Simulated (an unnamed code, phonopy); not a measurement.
## RbBr: energy less the reference against volume, fitted and tested on a withheld row

The database entry behind the starting cell differs from later determinations by our own check (about 0.5 % short), so it need not match the best structure at ambient conditions.

System: RbBr, 1 Rb and 1 Br in the cell, space group Fm-3m. From the study “RbBr (Fm-3m): a volume series of phonon spectra”.

Method: DFT LDA, scalar-relativistic, plane waves, PAW (unnamed code). Settings shared by all rows: cutoff 420 eV.

Computed values, one withheld:

```
volume (Å³/atom)  energy less the reference (meV/atom)
          35.954                                 1.987
           36.51                                 0.467
          37.066                                 0.000
          37.622                                 0.483
          38.178                                 1.840
           38.92                                     ?
```

**Question.** Choose a law, fit it, and give the withheld energy less the reference (volume = 38.92 Å³/atom).

**Law.** Energy against volume follows the Birch–Murnaghan form, which is a polynomial in the Eulerian strain: second order (which fixes B′ at 4), a parabola in t = (V/37.622)^(−2/3) − 1. In symbols, E = c0 + c1 t + c2 t², with energy less the reference in meV/atom.

**Fit.** Least squares on 5 rows gives c0 = 0.47708, c1 = -94.7731 and c2 = 4686.43.

```
volume (Å³/atom)           t  computed      fit  computed − fit
          35.954    0.030694     1.987   1.9833          0.0037
           36.51    0.020203     0.467   0.4752         -0.0082
          37.066   0.0099753     0.000  -0.0020          0.0020
          37.622           0     0.483   0.4771          0.0059
          38.178  -0.0097326     1.840   1.8434         -0.0034
```

The slope vanishes at t = 0.01011, so the minimum lies at V = 37.622 × (1 + t)^(−3/2) = 37.06 Å³/atom. There B = V d²E/dV² = (4/9)(1 + t)² (d²E/dt²) / V = 18.4 GPa.

**Prediction.** At volume = 38.92 Å³/atom, t = -0.022359, so the law predicts 4.9390 meV/atom. The computed value is 4.881 meV/atom, 0.0580 below the prediction. The row lies beyond the fitted rows, so this is an extrapolation. The miss is 11 times the rms residual of the fit, 0.0051.

So the prediction fails: the law follows the fitted rows but not this one.

Measured cost of this study's runs, whether or not they are used above (unnamed code, LDA, RbBr, 2 atoms, cutoff 420 eV), all on 4 threads of Arm Neoverse V1, shared host:

| run | k-mesh | q-mesh | runs | wall time |
| --- | --- | --- | --- | --- |
| SCF | 4×4×4 | – | 1 | 0.39 s |
| cell relaxation | 6×6×6 | – | 1 | 2.2 s |
| cell relaxation | 8×8×8 | – | 1 | 1.8 s |
| DFPT phonons | 8×8×8 | 4×4×4 | 6 | 87 s to 1.8 min each |
| SCF | 8×8×8 | – | 5 | 0.6 to 0.79 s each |

[Logs are printed without paths, hosts, clocks, repeated set-up lines and the standing remarks that a program may print on its own settings, such as how far it seeks lower states.]

[Hosts, paths, dates, database ids (printed as entryN), source tags and the programs' standing remarks are cut or masked in the printed files.]

[A step with changed settings may run another functional than the one named; its input shows which.]
